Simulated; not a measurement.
# The substitutional impurity C_Sr in SrO (Fm-3m) at charge 0, part 2 of 2

How does the lattice of SrO (Fm-3m) respond to C_Sr at charge 0, and which states lie at the filling edge? The model is a cell of 54 host atoms with 1 Sr taken out and 1 C put in.

Plane-wave PAW DFT, r2SCAN; relaxation and single points of a defect supercell.

So far. Step 2 (Relaxation, r2SCAN): Among the atoms that came to bonding distance: O46–C27 1.18 Å (from 2.58).

**3. Single point**

Level of this step: plane-wave PAW DFT, r2SCAN; single point of a neutral defect supercell on the structure relaxed with r2SCAN; PAW set soft_1.

The relaxed structure is kept and the sampling changed to a 2×2×2 shifted mesh. This run also reports how far each state near the gap is spread.

The sampling is now a 2×2×2 shifted mesh.

q0.point/input.yaml

```yaml
crystal:
  checkpoint: "../q0.relax.run"
  host: checkpoint
basis:
  ecutwfc: 500
  xc_grid: 2
hamiltonian:
  xc: r2scan
  pseudopotentials: { kind: paw, paw: { folder: soft_1 } }
kpoints:
  mp_grid: { grid: [2, 2, 2], shift: [0.5, 0.5, 0.5] }
scf:
  occupations: { method: fermi_dirac, width: 0.01 }
  max_iter: 80
output:
  forces: true
  eigenvalues: true
  charged_corrections:
    epsilon: 3.86
    static_epsilon: 21.43
    defect_position: [0.5, 0.5, 0.5]
  eigenstates: { localisation: true }
  populations: true
  band_densities: [{ bands: [v1, v1] }, { bands: [c1, c1] }]
  write_density: true
  write_potential: true
  volumetric_format: npy
checkpoint:
  read: "../q0.relax.run"
  write: "../q0.point.run"
  compress: false
  write_wavefunctions: false
  write_every: 100000
```

Started as:

```console
> dft run input.yaml --threads 8 --pin off --max-ram 15073MiB --backend cpu --events-out ev --progress --plain --runs-dir out
```

Numbers of over 12 decimals in the logs are rounded to 6 here.

Output:

```text
[...]
crystal.checkpoint: the structure is that of <dir>, a `relax` run, at its step 14: its result, under r2scan at a charge of 0 e; 54 atoms read, 0 with a starting moment; crystal.structure_sha256 for this input is
[...]
Crystal: 54 atoms, lattice volume = 927.516 Å³
Basis set: ecut = 500 eV, 23505 PW (Γ), exchange–correlation on 160×160×160 points (8 copies of the dense FFT grid, shifted against one another)
Bands: 267, of which v1, the nominal top of the filled ones, is band 213 counted from 1 (212 counted from 0)
Symmetry: 1 space group operations
[...]
k-points: 4 of 8 (time reversal used)
[...]
SCF iter   1: F=—  HF=-108119.427732 eV  |F-HF|=—  |Δ(HF+E_count)|=         —  Δρ=4.73e-4  dr2=2.21e-3  dr2_τ=1.16e-4  ethr=3.02e-7  ⟨swp⟩=15.2  Hψ=10612  notcnv=0  defer=4
eigensolver tolerance schedule calibrated: the retry pair's looser diagonalisation under-reported the residual by θ = 0.42 (0.10/decade); [...]
[...]
SCF iter   2: F=—  HF=-108119.427271 eV  |F-HF|=—  |Δ(HF+E_count)|=   4.61e-4  Δρ=2.35e-4  dr2=2.44e-4  dr2_τ=8.99e-5  ethr=3.02e-7  ⟨swp⟩=2.0  Hψ=1976  notcnv=0  defer=4
[...]
SCF iter   6: F=-108119.428953 eV  HF=-108119.428953 eV  |F-HF|=1.40e-9  |Δ(HF+E_count)|=   7.17e-8  Δρ=2.27e-6  dr2=3.39e-8  dr2_τ=5.34e-9  ethr=2.17e-11  ⟨swp⟩=18.8  Hψ=10100  notcnv=0
SCF 1 converged in 6 iterations: F = -108119.428953 eV  dr2 = 3.39e-8
[...]
SCF converged after 6 iterations
Free energy (F): -108119.428953 eV
[...]
Internal energy: -108119.428953 eV  (E = F + TS)
E sigma→0 (E₀):  -108119.428953 eV
Fermi energy:    8.999205 eV
[...]
--- Forces (eV/Å), atoms counted from 1 ---
  atom   1  Sr     0.00586627     0.00316213     0.00423840
  atom   2  O     -0.00719188    -0.00326937    -0.00490228
  [... 12 atoms left out ...]
  atom  15  Sr     0.00470078     0.00190519     0.00126957
  [... 11 atoms left out ...]
  atom  27  C      0.00806878    -0.00452664     0.00336241
  [... 1 atom left out ...]
  atom  29  Sr     0.00670742     0.00231706    -0.00160378
  atom  30  O     -0.01131608    -0.00339261    -0.00460558
  [... 2 atoms left out ...]
  atom  33  Sr     0.00398031    -0.00064746     0.00204471
  atom  34  O     -0.01352027    -0.00747294    -0.00110403
  [... 1 atom left out ...]
  atom  36  O      0.00412044    -0.00045922     0.00104180
  [... 9 atoms left out ...]
  atom  46  O     -0.02544525    -0.00073106    -0.00859129
  [... 1 atom left out ...]
  atom  48  O     -0.00615187     0.00390094     0.00372296
  [... 3 atoms left out ...]
  atom  52  O     -0.00494085     0.00146499     0.00755151
  [... 2 atoms left out ...]
  max |Σ_I F_I| component: 6.02e-3 eV/Å
--- Band table (eV) ---
[...]
[... further k-points left out ...]
--- Löwdin populations: 54 sites ---
  site symbol       q [e]
     0     Sr      8.3337
     1      O      7.3790
  [... 12 atoms left out ...]
    14     Sr      8.3257
  [... 11 atoms left out ...]
    26      C      3.7768
  [... 1 atom left out ...]
    28     Sr      8.3257
    29      O      7.3404
  [... 2 atoms left out ...]
    32     Sr      8.3257
    33      O      7.3408
  [... 1 atom left out ...]
    35      O      7.3826
  [... 9 atoms left out ...]
    45      O      6.3623
  [... 1 atom left out ...]
    47      O      7.3392
  [... 3 atoms left out ...]
    51      O      7.3395
  [... 2 atoms left out ...]
  spilling = 0.018110 (of n_electrons = 426.000000)
--- Band densities, each state counted as filled ---
  window                                       electrons  max residual (eV)  cut levels
  bands: [v1, v1]                               2.000000             2.1e-9           0
  bands: [c1, c1]                               2.000000             2.4e-4           0
```

Elapsed: 73 s, on 8 threads of Arm Neoverse V1, shared host; peak memory 5.6 GiB.

The column dr2 measures how far the density is from self-consistency, as an energy; F and HF (Harris–Foulkes) agree once it is small.

Under r2SCAN at a 2×2×2 shifted mesh the largest force component on this structure is 0.03 eV/Å.

States next to the filling edge at the first k-point, on the run's own zero (eigenstates.tsv). The participation number counts the atoms that a state is spread over, of 54; bands count from 0.

```tsv
spin	band	energy (eV)	occupation	participation	largest share on	share
both	207	7.145	2.00	11.8	O36	0.15
both	208	7.192	2.00	12.1	O34	0.13
both	209	7.205	2.00	17.2	O36	0.17
both	210	7.233	2.00	5.9	O36	0.39
both	211	7.326	2.00	11.0	O34	0.12
both	212	7.338	2.00	10.1	O52	0.15
both	213	10.668	0.00	2.5	C27	0.60
both	214	10.677	0.00	2.5	C27	0.60
both	215	11.571	0.00	14.2	Sr37	0.17
both	216	11.621	0.00	42.1	Sr53	0.04
both	217	11.659	0.00	46.7	Sr53	0.03
```

Under r2SCAN at the first k-point of a 2×2×2 shifted mesh, the highest filled state is spread over 10 of 54 atoms, and the lowest empty one, 3.33 eV above it, is spread over 3 of 54 atoms.

Löwdin populations of the atoms near the centre, and their excess over far atoms of the same element, which can also hold differences between inequivalent host sites (the log counts sites from 0):

```tsv
atom	distance from the centre (Å)	electrons	excess
C27	0.56	3.777	-
O46	1.74	6.362	-1.011
O52	2.76	7.340	-0.033
O34	2.76	7.341	-0.032
O48	2.77	7.339	-0.034
O30	2.77	7.340	-0.033
O36	2.82	7.383	0.010
Sr33	3.51	8.326	-0.005
```

Smooth density of the highest filled band in the ac plane at fractional y = 0.500, through the centre, with atoms of Sr and C within 0.45 Å of it.

Ten steps, logarithmic in the rise over the least value, from '_' (0.00 Å⁻³) to '@' (0.10 Å⁻³), each cell a mean:
```
______________________________________________________________
______________________________________________________________
______________________________________________________________
______________________________________________________________
______________________________________________________________
______________________________________________________________
______________________________________________________________
______________....________________....________________________
______________..::..______....____..::....____________________
______________..::::..__..::--::..__..::::..__________________
____....__......::::::__::==****++::..::::::......__....______
____..--::..::::::::::..::++%%@@%%**--..::::::..::..::--::____
____..::::....::..::::::..--##@@@@%%++::..::::....::__::::..__
______________..__..::::::..==**####++::..::::::..____________
____________________..::::::....::--::..__::::::..____________
______________________....::..____________..::::..____________
__________________________......____________......____________
______________________________________________________________
______________________________________________________________
______________________________________________________________
______________________________________________________________
______________________________________________________________
______________________________________________________________
______________________________________________________________
```
Columns run along a (10.9 Å), rows up along c (10.9 Å). Atoms in or near the plane, at fractional coordinates: Sr at (0.17, 0.17), Sr at (0.17, 0.50), Sr at (0.18, 0.82), Sr at (0.49, 0.16), C at (0.54, 0.46), Sr at (0.50, 0.82), Sr at (0.84, 0.16), Sr at (0.83, 0.50), Sr at (0.83, 0.83).

Smooth density of the lowest empty band in the ac plane at fractional y = 0.500, through the centre, with atoms of Sr and C within 0.45 Å of it.

Values in Å⁻³, 13 rows by 16 columns, each cell a mean:
```
0.00 0.00 0.00 0.00 0.00 0.00 0.00 0.00 0.00 0.00 0.00 0.00 0.00 0.00 0.00 0.00
0.00 0.00 0.00 0.00 0.00 0.00 0.00 0.00 0.00 0.00 0.00 0.00 0.00 0.00 0.00 0.00
0.00 0.00 0.00 0.00 0.00 0.00 0.00 0.00 0.00 0.00 0.00 0.00 0.00 0.00 0.00 0.00
0.00 0.00 0.00 0.00 0.00 0.00 0.00 0.00 0.00 0.00 0.00 0.00 0.00 0.00 0.00 0.00
0.00 0.00 0.00 0.00 0.00 0.00 0.00 0.00 0.00 0.00 0.00 0.00 0.00 0.00 0.00 0.00
0.00 0.00 0.00 0.00 0.00 0.01 0.02 0.02 0.02 0.01 0.00 0.00 0.00 0.00 0.00 0.00
0.00 0.00 0.00 0.00 0.00 0.01 0.05 0.19 0.21 0.16 0.02 0.00 0.00 0.00 0.00 0.00
0.00 0.00 0.00 0.00 0.00 0.00 0.02 0.15 0.41 0.29 0.05 0.01 0.00 0.00 0.00 0.00
0.00 0.00 0.00 0.00 0.00 0.00 0.00 0.00 0.02 0.02 0.01 0.00 0.00 0.00 0.00 0.00
0.00 0.00 0.00 0.00 0.00 0.00 0.00 0.00 0.00 0.00 0.00 0.00 0.00 0.00 0.00 0.00
0.00 0.00 0.00 0.00 0.00 0.00 0.00 0.00 0.00 0.00 0.00 0.00 0.00 0.00 0.00 0.00
0.00 0.00 0.00 0.00 0.00 0.00 0.00 0.00 0.00 0.00 0.00 0.00 0.00 0.00 0.00 0.00
0.00 0.00 0.00 0.00 0.00 0.00 0.00 0.00 0.00 0.00 0.00 0.00 0.00 0.00 0.00 0.00
```
Columns run along a (10.9 Å), rows up along c (10.9 Å). Atoms in or near the plane, at fractional coordinates: Sr at (0.17, 0.17), Sr at (0.17, 0.50), Sr at (0.18, 0.82), Sr at (0.49, 0.16), C at (0.54, 0.46), Sr at (0.50, 0.82), Sr at (0.84, 0.16), Sr at (0.83, 0.50), Sr at (0.83, 0.83).

Electrostatic potential energy in the ac plane at fractional y = 0.500, through the centre, with atoms of Sr and C within 0.45 Å of it. With pseudopotentials it is smooth inside the atoms' cores, unlike the true potential.

Values in eV, 13 rows by 16 columns, each cell a mean:
```
   9    5    5    9   11   10    6    4    8   11   11    7    1    5   10   11
   8  -11  -76  -35    6    9   -5  -70  -45    5   10    3  -55  -86  -11    9
  10    0  -81 -112  -13    8    3  -67 -120  -21    8    8  -22 -104  -57    4
  11   10    3  -12   -1    9   11    5  -11   -3    8   11    9    1   -3    6
  10    7    7    9   10   12   13   12   11   10   10    8    7    9   10   11
   8  -12  -53  -13    9   12   13   12   12   13   11    2  -39  -38    4   11
  10   -8 -110 -103   -4   11   12   -2  -18    6   12    6  -54 -132  -42    7
  11    9   -6  -28   -2    9   12    6  -20   -8   10   11    5  -22  -17    5
  10   10    9    9    9   10   10   10    9    7   10   10   10    9    9   10
   7   -6  -15    4   10    9   -1  -12    2    9    9    6   -6   -8    7   11
   7  -24 -124  -69    3    8  -10 -109  -82   -1    9    6  -36 -121  -47    5
   9    5  -40  -62   -4    9    7  -33  -74  -11    8   10    1  -55  -59   -1
  10   11    9    5    7   10   11    9    5    6    9   11   11    8    4    7
```
Columns run along a (10.9 Å; values clipped at the 3rd and 97th percentile), rows up along c (10.9 Å). Atoms in or near the plane, at fractional coordinates: Sr at (0.17, 0.17), Sr at (0.17, 0.50), Sr at (0.18, 0.82), Sr at (0.49, 0.16), C at (0.54, 0.46), Sr at (0.50, 0.82), Sr at (0.84, 0.16), Sr at (0.83, 0.50), Sr at (0.83, 0.83).

From the caveats of place-levels on the r2SCAN run of this state at a 2×2×2 shifted mesh, each cut to its opening words:

- charge 0: its alignment with the host at atomic sites is doubtful: the cell is too small to show whether the defect's potential has decayed: take a larger one

**4. Outcome**

```json
{"charge": "0", "total moment": "none, the run has no spin polarisation", "energy gained in the first finished relaxation of this state as set up": "5.30 eV, from the randomly displaced start", "largest displacement from the ideal sites": "0.85 Å", "neighbours of C27": "O 1.18, O 2.81, O 2.81, O 2.82, O 2.82, O 3.37, Sr 3.40, Sr 3.40, Sr 3.40, Sr 3.41 Å", "move of C27 off its site": "0.56 Å", "highest filled state at the first k-point": "spread over 10 of 54 atoms", "lowest empty state at the first k-point": "3.33 eV above it, spread over 3 of 54 atoms"}
```

What this shows: At charge 0 the cell relaxes by 5.30 eV from its start (a figure that depends in part on that start) in its first finished relaxation; after the last one (r2SCAN) atoms stand up to 0.85 Å from the ideal sites; at the first k-point the highest filled state is spread over 10 of 54 atoms and the lowest empty one lies 3.33 eV above it. place-levels (r2SCAN) holds charge 0 at 0 μB, and puts (+1/0) at 1.99 eV (no change of the lowest state) and (0/−1) at 2.61 eV (no change of the lowest state) above the valence top, with a gap of 3.80 eV. The energy fell by 5.295 eV from the randomly displaced start; against the sites as typed, O46 ends farthest off, by 0.85 Å, once the mean shift is taken out. What this leaves open: r2SCAN makes the gap too small and tends to spread out bound carriers.

[Logs are printed without paths, hosts, clocks, repeated set-up lines and the standing remarks that a program may print on its own settings, such as how far it seeks lower states.]

[Hosts, paths, dates, database ids (printed as entryN), source tags and the programs' standing remarks are cut or masked in the printed files.]

[A defect's name tells the site on which it was built; relaxed atoms can leave that site.]

[For some hosts the program warned that the k-mesh of the response run may be too coarse for force constants and the static dielectric constant; such warnings are not shown here.]
